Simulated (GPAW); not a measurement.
# CaAlSiH (P3m1): G0W0 on several meshes in GPAW

Aim: the GW shift of CaAlSiH (P3m1) against the k mesh.

Method: LDA and many-body steps on it, plane waves, in GPAW 26.7.0.

### Step 1. The starting structure

Symmetry: P3m1, No. 156, trigonal system. Conventional cell: a = 4.143 Å, b = 4.143 Å, c = 4.698 Å, α = 90.00°, β = 90.00°, γ = 120.00°. Nearest to Ca lie 3 H at 2.42 Å and 3 Si at 3.14 Å. Nearest to Al lie 1 H at 1.75 Å and 3 Si at 2.45 Å. Si has 3 Al at 2.45 Å and 3 Ca at 3.14 Å nearest. H has 1 Al at 1.75 Å and 3 Ca at 2.42 Å nearest. Farther neighbours are not listed.

Coordinates:

```cif
data_structure
_symmetry_space_group_name_H-M 'P 1'
_symmetry_Int_Tables_number 1
_cell_length_a 4.1433
_cell_length_b 4.1433
_cell_length_c 4.6982
_cell_angle_alpha 90.000
_cell_angle_beta 90.000
_cell_angle_gamma 120.000
_cell_volume 69.85
loop_
_atom_site_label
_atom_site_type_symbol
_atom_site_fract_x
_atom_site_fract_y
_atom_site_fract_z
_atom_site_occupancy
Ca1 Ca 0.00000 0.00000 0.99992 1
Al2 Al 0.66667 0.33333 0.45711 1
Si3 Si 0.33333 0.66667 0.56589 1
H4 H 0.66667 0.33333 0.08378 1
```

The cell and positions are those that the Materials Project relaxed with its own functionals (PBE, PBE+U or r2SCAN), kept fixed.

### Step 2. Empty states on the mesh, 3×3×2 mesh, 245 bands

This step: GPAW 26.7.0; DFT, LDA, plane waves, PAW.

The sums over transitions need many empty states on a uniform mesh; this step solves for them.

The input, run.py:

```python
import json
import numpy as np
from gpaw.mpi import world
from gpaw import GPAW

calc = GPAW('gs.gpw').fixed_density(kpts={'size': (3, 3, 2), 'gamma': True},
    parallel={'domain': 1, 'band': 1},
    txt='nscf.txt')
calc.diagonalize_full_hamiltonian(nbands=245)
calc.write('full.gpw', mode='all')
res = {}
kpts = calc.get_ibz_k_points()
res['kpts'] = kpts
res['eigenvalues'] = [calc.get_eigenvalues(kpt=k) for k in range(len(kpts))]
res['n_electrons'] = calc.get_number_of_electrons()

if world.rank == 0:
    with open('result.json', 'w') as f:
        json.dump(res, f, default=lambda x: x.tolist())
```

Launch:

```sh
> mpirun -n 4 gpaw python run.py
```

Numbers of over 12 decimals in the logs are rounded to 6 here.

The program printed:

```text
Diagonalizing LCAO Hamiltonian
Converting LCAO to pw mode
convergence criteria:
- Maximum integral of absolute [eigenst]ate change: 4e-08 eV^2 / valence electron
maximum number of iterations: 100

SCF iterations
|iter     |     time |      energy | eigst |  dens |
|iter:   1|  |             | +1.17 |       |
|iter:   2|  |             | +0.52 |       |
|iter:   3|  |             | -0.01 |       |
[...]
|iter:  16|  |             | -6.86 |       |
|iter:  17|  |             | -7.13 |       |
|iter:  18|  |             | -7.40c|       |
SCF steps: 18
  __  _  _
 | _ |_)|_||  |
 |__||  | ||/\| - 26.7.0

Input parameters:
  mode=PW(ecut=600.0),
  convergence={'density': 1e-06, 'bands': -3},
  gpts=array([24, 24, 27]),
  kpts=MonkhorstPack(size=(3, 3, 2), gamma=True),
  maxiter=100,
  nbands=17,
  occupations=Occupations(name='fermi-dirac', width=0.001, fixmagmom=False),
  parallel={'domain': 1, 'band': 1},
  xc=XC(name='LDA')
Matrix size: 2353x2353
# Writing to full.gpw (mode='all')
  [... matrices ...]

timing:  # [seconds]
  Total: 30.897  # ━━━━━━━━━━━━━━━━━━━━━━━━━━━━━━━━━━━━━━━━━━━━━━━━━━━━━━━━━━
```

Wall time 38 s (4 MPI ranks of Arm Neoverse V1, shared host); peak memory 2 GiB.

This step gave:

- gap: 0.5925 eV
- k of the valence top: 0, 0, 0.5
- k of the conduction bottom: 0.3333, 0, 0
- least direct gap: 1.307 eV
- k points computed: 6
- lowest point of the top converged band, above the valence top: 117.8330 eV

On this mesh the gap is 0.593 eV.

### Step 3. 3×3×2

Now the one-shot GW correction: screening in the RPA, then the self-energy of the levels asked for.

This step: G0W0 on LDA, plane waves, PAW.

The input, run.py:

```python
import json
import numpy as np
from gpaw.mpi import world
from gpaw.response.g0w0 import G0W0

gw = G0W0('full.gpw',
    filename='gw',
    kpts=[0, 1, 2],
    bands=(7, 11),
    ecut=39,
    nbands=38,
    integrate_gamma='WS',
    ppa=True)
gw.calculate()
res = {mode: {k: v for k, v in r.items() if k != 'sigma_eskwn'}
       for mode, r in gw.all_results.items()}

if world.rank == 0:
    with open('result.json', 'w') as f:
        json.dump(res, f, default=lambda x: x.tolist())
```

Launch:

```sh
> mpirun -n 4 gpaw python run.py
```

The program printed:

```text
Using integrator: PointIntegrator
FrequencyGridDescriptor(from 0.000+0.000j to 0.000+27.211j eV, 2 points)
Nonperiodic BCs:  [False False False]
Using integrator: PointIntegrator
FrequencyGridDescriptor(from 0.000+0.000j to 0.000+27.211j eV, 2 points)
Nonperiodic BCs:  [False False False]
  ___  _ _ _
 |   || | | |
 | | || | | |
 |__ ||_____|
 |___|

BZ k-points: Symmetries present (total): 6

  [... matrices ...]
18 k-points: 3 x 3 x 2 Monkhorst-Pack grid + [0.000000,0.000000,1/4]
6 k-points in the irreducible part of the Brillouin zone
       k-points in crystal coordinates                weights
   0:     0.00000000    0.00000000    0.00000000          1/18
   1:     0.00000000    0.00000000    0.50000000          1/18
   2:     0.33333333    0.00000000    0.00000000          6/18
   3:     0.33333333    0.00000000    0.50000000          6/18
   4:     0.33333333    0.33333333    0.00000000          2/18
   5:     0.33333333    0.33333333    0.50000000          2/18

Distributing spins, k-points and bands (1 x 3 x 4) over 4 processes
Number of blocks: 1

Quasi particle states:
k-points (IBZ indices): [0, 1, 2]
Band range: (7, 11)
  [... matrices ...]
Computational parameters:
Plane wave cut-off: 39 eV
Number of bands: 38
Coulomb cutoff: None
Broadening: 0.1 eV

fxc modes: GW
Kernel: RPA
Using Godby-Needs plasmon-pole approximation:
  Fitting energy: i*E0, E0 = 1.000 Hartree
Summing all q:

Calculating screened Coulomb potential
No Coulomb truncation
FrequencyGridDescriptor(from 0.000+0.000j to 0.000+27.211j eV, 2 points)
Removing empty qpoint cache files...

Calculating chi0 body with:
    Ground state adapter containing:
    Number of spins: 1
    Number of kpoints: 18
    Number of irreducible kpoints: 6
    Number of completely occupied states: 9
    Number of partially occupied states: 9
    Occupied states memory: 2.1357421875 M / cpu

    Linear response parametrization:
    q_c: [0.0, 0.0, 0.0]
    Number of frequency points: 2
    Planewave cutoff: 39.0
    Number of bands: 38
    Number of planewaves: 41
    Broadening (eta): 1e-06
    comm.size: 4
    kncomm.size: 4
    blockcomm.size: 1

    Memory estimate of potentially large arrays:
        chi0_wGG: 0.051300 M / cpu
Integrating chi0 body.

Symmetries of q_c:
    Direct symmetries (Uq -> q): 6
    Indirect symmetries (TUq -> q): 6
In total 12 allowed symmetries.

  [... matrices ...]
6 groups of equivalent kpoints. 66.666667% reduction.

Integral kind: response function
Integrating chi0 head and wings.

Symmetries of q_c:
    Direct symmetries (Uq -> q): 6
    Indirect symmetries (TUq -> q): 6
In total 12 allowed symmetries.

  [... matrices ...]
6 groups of equivalent kpoints. 66.666667% reduction.

Integral kind: response function wings

Calculating chi0 body with:
    Ground state adapter containing:
    Number of spins: 1
    Number of kpoints: 18
    Number of irreducible kpoints: 6
    Number of completely occupied states: 9
    Number of partially occupied states: 9
    Occupied states memory: 2.1357421875 M / cpu

[... the further q-points ...]

Results:
f:      Occupation numbers
eps:     KS-eigenvalues [eV]
vxc:     KS vxc [eV]
exx:     Exact exchange [eV]
sigma:   Self-energies [eV]
dsigma:  Self-energy derivatives
Z:       Renormalization factors
qp:      QP-energies [eV]

k-point 0 (0): (0.000, 0.000, 0.000)                GW
band       f     eps     vxc     exx   sigma  dsigma       Z      qp
                                                                   GW
   7   1.000   4.304 -12.286 -13.532   1.756  -0.295   0.772   4.697
   8   1.000   4.304 -12.286 -13.532   1.756  -0.295   0.772   4.697
   9   0.000   6.671 -11.703  -6.899  -3.607  -0.283   0.779   7.604
  10   0.000   7.769 -11.337  -6.426  -3.685  -0.286   0.778   8.723

k-point 1 (1): (0.000, 0.000, 0.500)                GW
band       f     eps     vxc     exx   sigma  dsigma       Z      qp
                                                                   GW
   7   1.000   4.770 -12.549 -13.874   1.800  -0.294   0.773   5.138
   8   1.000   5.264 -11.646 -12.657   1.387  -0.283   0.779   5.557
[...]
k-point 2 (2): (0.333, 0.000, 0.000)                GW
band       f     eps     vxc     exx   sigma  dsigma       Z      qp
                                                                   GW
[...]
8   1.000   3.955 -11.126 -12.137   1.417  -0.300   0.769   4.267
   9   0.000   5.856 -10.992  -6.589  -3.331  -0.278   0.783   6.695
  10   0.000   7.249 -11.548  -6.667  -3.638  -0.279   0.782   8.222
```

Wall time 8.2 s (4 MPI ranks); peak memory 1.2 GiB; 33 s of CPU time.

Numbers from this step:

```
G0W0 gap on the points computed              : 1.139 eV
least direct G0W0 gap on the computed points : 2.281 eV
Z at the valence top                         : 0.7791
Z at the conduction bottom                   : 0.7827
starting gap on the mesh                     : 0.5925 eV
k of the valence top                         : 0, 0, 0.5
k of the conduction bottom                   : 0.3333, 0, 0
```

The gap on the mesh goes from 0.59 eV to 1.14 eV, a correction of +0.55 eV.

### Step 4. Empty states on the mesh, 3×3×4 mesh, 48 bands

This step: DFT, LDA, plane waves, PAW.

The input, run.py:

```python
import json
import numpy as np
from gpaw.mpi import world
from gpaw import GPAW

calc = GPAW('gs.gpw').fixed_density(kpts={'size': (3, 3, 4), 'gamma': True},
    nbands=56,
    convergence={'bands': 48},
    txt='nscf.txt')
calc.write('full.gpw', mode='all')
res = {}
kpts = calc.get_ibz_k_points()
res['kpts'] = kpts
res['eigenvalues'] = [calc.get_eigenvalues(kpt=k) for k in range(len(kpts))]
res['n_electrons'] = calc.get_number_of_electrons()

if world.rank == 0:
    with open('result.json', 'w') as f:
        json.dump(res, f, default=lambda x: x.tolist())
```

Launch:

```sh
> mpirun -n 4 gpaw python run.py
```

The program printed:

```text
Diagonalizing LCAO Hamiltonian
Converting LCAO to pw mode
convergence criteria:
- Maximum integral of absolute [eigenst]ate change: 4e-08 eV^2 / valence electron
maximum number of iterations: 100

SCF iterations
|iter     |     time |      energy | eigst |  dens |
|iter:   1|  |             | +3.92 |       |
|iter:   2|  |             | +2.49 |       |
|iter:   3|  |             | +1.32 |       |
[...]
|iter:   9|  |             | -5.75 |       |
|iter:  10|  |             | -6.72 |       |
|iter:  11|  |             | -7.43c|       |
SCF steps: 11
  __  _  _
 | _ |_)|_||  |
 |__||  | ||/\| - 26.7.0

Input parameters:
  mode=PW(ecut=600.0),
  convergence={'bands': 48},
  gpts=array([24, 24, 27]),
  kpts=MonkhorstPack(size=(3, 3, 4), gamma=True),
  maxiter=100,
  nbands=56,
  occupations=Occupations(name='fermi-dirac', width=0.001, fixmagmom=False),
  parallel={},
  xc=XC(name='LDA')
# Writing to full.gpw (mode='all')
  [... matrices ...]

timing:  # [seconds]
  Total: 0.046  # ━━━━━━━━━━━━━━━━━━━━━━━━━━━━━━━━━━━━━━━━━━━━━━━━━━━━━━━━━━━
```

It took 10 s on 4 MPI ranks; peak memory 0.68 GiB.

Numbers from this step:

| Property | Result |
| --- | --- |
| gap | 0.5385 eV |
| k of the valence top | 0, 0, 0.5 |
| k of the conduction bottom | 0.3333, 0, -0.25 |
| least direct gap | 1.307 eV |
| k points computed | 10 |
| lowest point of the top converged band, above the valence top | 27.45 eV |

On this mesh the gap is 0.539 eV.

### Step 5. 3×3×4

This step: G0W0 on LDA, plane waves, PAW.

The input, run.py:

```python
import json
import numpy as np
from gpaw.mpi import world
from gpaw.response.g0w0 import G0W0

gw = G0W0('full.gpw',
    filename='gw',
    kpts=[0, 2, 3],
    bands=(7, 11),
    ecut=39,
    nbands=38,
    integrate_gamma='WS',
    ppa=True)
gw.calculate()
res = {mode: {k: v for k, v in r.items() if k != 'sigma_eskwn'}
       for mode, r in gw.all_results.items()}

if world.rank == 0:
    with open('result.json', 'w') as f:
        json.dump(res, f, default=lambda x: x.tolist())
```

Launch:

```sh
> mpirun -n 4 gpaw python run.py
```

The program printed:

```text
Using integrator: PointIntegrator
FrequencyGridDescriptor(from 0.000+0.000j to 0.000+27.211j eV, 2 points)
Nonperiodic BCs:  [False False False]
Using integrator: PointIntegrator
FrequencyGridDescriptor(from 0.000+0.000j to 0.000+27.211j eV, 2 points)
Nonperiodic BCs:  [False False False]
  ___  _ _ _
 |   || | | |
 | | || | | |
 |__ ||_____|
 |___|

BZ k-points: Symmetries present (total): 6

  [... matrices ...]
36 k-points: 3 x 3 x 4 Monkhorst-Pack grid + [0.000000,0.000000,1/8]
10 k-points in the irreducible part of the Brillouin zone
       k-points in crystal coordinates                weights
   0:     0.00000000    0.00000000    0.00000000          1/36
   1:     0.00000000    0.00000000    0.25000000          2/36
   2:     0.00000000    0.00000000    0.50000000          1/36
[...]
8:     0.33333333    0.33333333    0.25000000          4/36
   9:     0.33333333    0.33333333    0.50000000          2/36

Distributing spins, k-points and bands (1 x 3 x 4) over 4 processes
Number of blocks: 1

Quasi particle states:
k-points (IBZ indices): [0, 2, 3]
Band range: (7, 11)
  [... matrices ...]
Computational parameters:
Plane wave cut-off: 39 eV
Number of bands: 38
Coulomb cutoff: None
Broadening: 0.1 eV

fxc modes: GW
Kernel: RPA
Using Godby-Needs plasmon-pole approximation:
  Fitting energy: i*E0, E0 = 1.000 Hartree
Summing all q:

Calculating screened Coulomb potential
No Coulomb truncation
FrequencyGridDescriptor(from 0.000+0.000j to 0.000+27.211j eV, 2 points)
Removing empty qpoint cache files...

Calculating chi0 body with:
    Ground state adapter containing:
    Number of spins: 1
    Number of kpoints: 36
    Number of irreducible kpoints: 10
    Number of completely occupied states: 9
    Number of partially occupied states: 9
[...]
Memory estimate of potentially large arrays:
        chi0_wGG: 0.051300 M / cpu
Integrating chi0 body.

Symmetries of q_c:
    Direct symmetries (Uq -> q): 6
    Indirect symmetries (TUq -> q): 6
In total 12 allowed symmetries.

  [... matrices ...]
10 groups of equivalent kpoints. 72.222222% reduction.

Integral kind: response function
Integrating chi0 head and wings.

Symmetries of q_c:
    Direct symmetries (Uq -> q): 6
    Indirect symmetries (TUq -> q): 6
In total 12 allowed symmetries.

  [... matrices ...]
10 groups of equivalent kpoints. 72.222222% reduction.

Integral kind: response function wings

Calculating chi0 body with:
    Ground state adapter containing:
    Number of spins: 1
    Number of kpoints: 36
    Number of irreducible kpoints: 10
    Number of completely occupied states: 9
    Number of partially occupied states: 9
    Occupied states memory: 2.1357421875 M / cpu

[... the further q-points ...]

Results:
f:      Occupation numbers
eps:     KS-eigenvalues [eV]
vxc:     KS vxc [eV]
exx:     Exact exchange [eV]
sigma:   Self-energies [eV]
dsigma:  Self-energy derivatives
Z:       Renormalization factors
qp:      QP-energies [eV]

k-point 0 (0): (0.000, 0.000, 0.000)                GW
band       f     eps     vxc     exx   sigma  dsigma       Z      qp
                                                                   GW
   7   1.000   4.304 -12.286 -13.555   1.779  -0.297   0.771   4.697
   8   1.000   4.304 -12.286 -13.555   1.775  -0.297   0.771   4.693
   9   0.000   6.671 -11.703  -6.962  -3.547  -0.282   0.780   7.602
[...]
k-point 1 (2): (0.000, 0.000, 0.500)                GW
band       f     eps     vxc     exx   sigma  dsigma       Z      qp
                                                                   GW
[...]
k-point 2 (3): (0.333, 0.000, -0.250)                GW
band       f     eps     vxc     exx   sigma  dsigma       Z      qp
                                                                   GW
[...]
9   0.000   5.802 -11.016  -6.581  -3.311  -0.276   0.783   6.683
  10   0.000   7.276 -11.886  -6.834  -3.681  -0.277   0.783   8.349
```

Wall time 13 s (4 MPI ranks); peak memory 1.1 GiB; 53 s of CPU time.

Numbers from this step:

```yaml
g0w0_gap_on_the_points_computed: 1.133 eV
least_direct_g0w0_gap_on_the_computed_points: 2.246 eV
z_at_the_valence_top: 0.7800
z_at_the_conduction_bottom: 0.7834
starting_gap_on_the_mesh: 0.5385 eV
k_of_the_valence_top: 0, 0, 0.5
k_of_the_conduction_bottom: 0.3333, 0, -0.25
```

Against G0W0 in GPAW (3×3×2 mesh, 38 bands, screening to 39 eV, Godby-Needs plasmon pole), the gap moves by −0.005 eV.

### Step 6. The runs together

Times are wall times on 4 MPI ranks of Arm Neoverse V1, shared host, good to a factor of about two.

```csv
run,mesh,bands,screening cutoff (eV),DFT gap (eV),gap on the mesh (eV),direct (eV),time
3×3×2,3×3×2,38,39,0.593,1.139,2.281,8.2 s
3×3×4,3×3×4,38,39,0.539,1.133,2.246,13 s
```

### Step 7. Results

```
3×3×2        : 1.139 eV
3×3×4        : 1.133 eV
known limits : not at the basis limit; coarse k mesh
```

What this shows: 3×3×4: −0.005 eV against 3×3×2, −0.054 eV of it in the start. Bands and cutoff are finite, so the gap is not at the basis limit. The miss can reach some tenths of an eV and take either sign; the mesh is an error of its own. These stock PAW sets were not made for GW. In the G0W0 runs levels were corrected at 3 k points alone, so a gap called «on the mesh» is the least over those, and an edge elsewhere would be missed. A denser mesh or path gives a starting gap of 0.26 eV: the GW mesh misses a band edge, so its gaps are not the fundamental one. The 3×3×2 mesh is coarse for this cell, which bears on the long-range parts of exchange and screening. Mesh or cutoff lie under what a gap needs, so these runs test behaviour and cost; their gaps are not to be quoted.

[Paths, hosts, dates, memory and timing lines, banners, echoed tables and standing remarks are left out of the program output.]

[Logs are printed without paths, hosts, clocks, repeated set-up lines and the standing remarks that a program may print on its own settings, such as how far it seeks lower states.]

[Runs of the session that timed out or met a known fault of the program may be left out.]

[Hosts, paths, dates, database ids (printed as entryN), source tags and the programs' standing remarks are cut or masked in the printed files.]
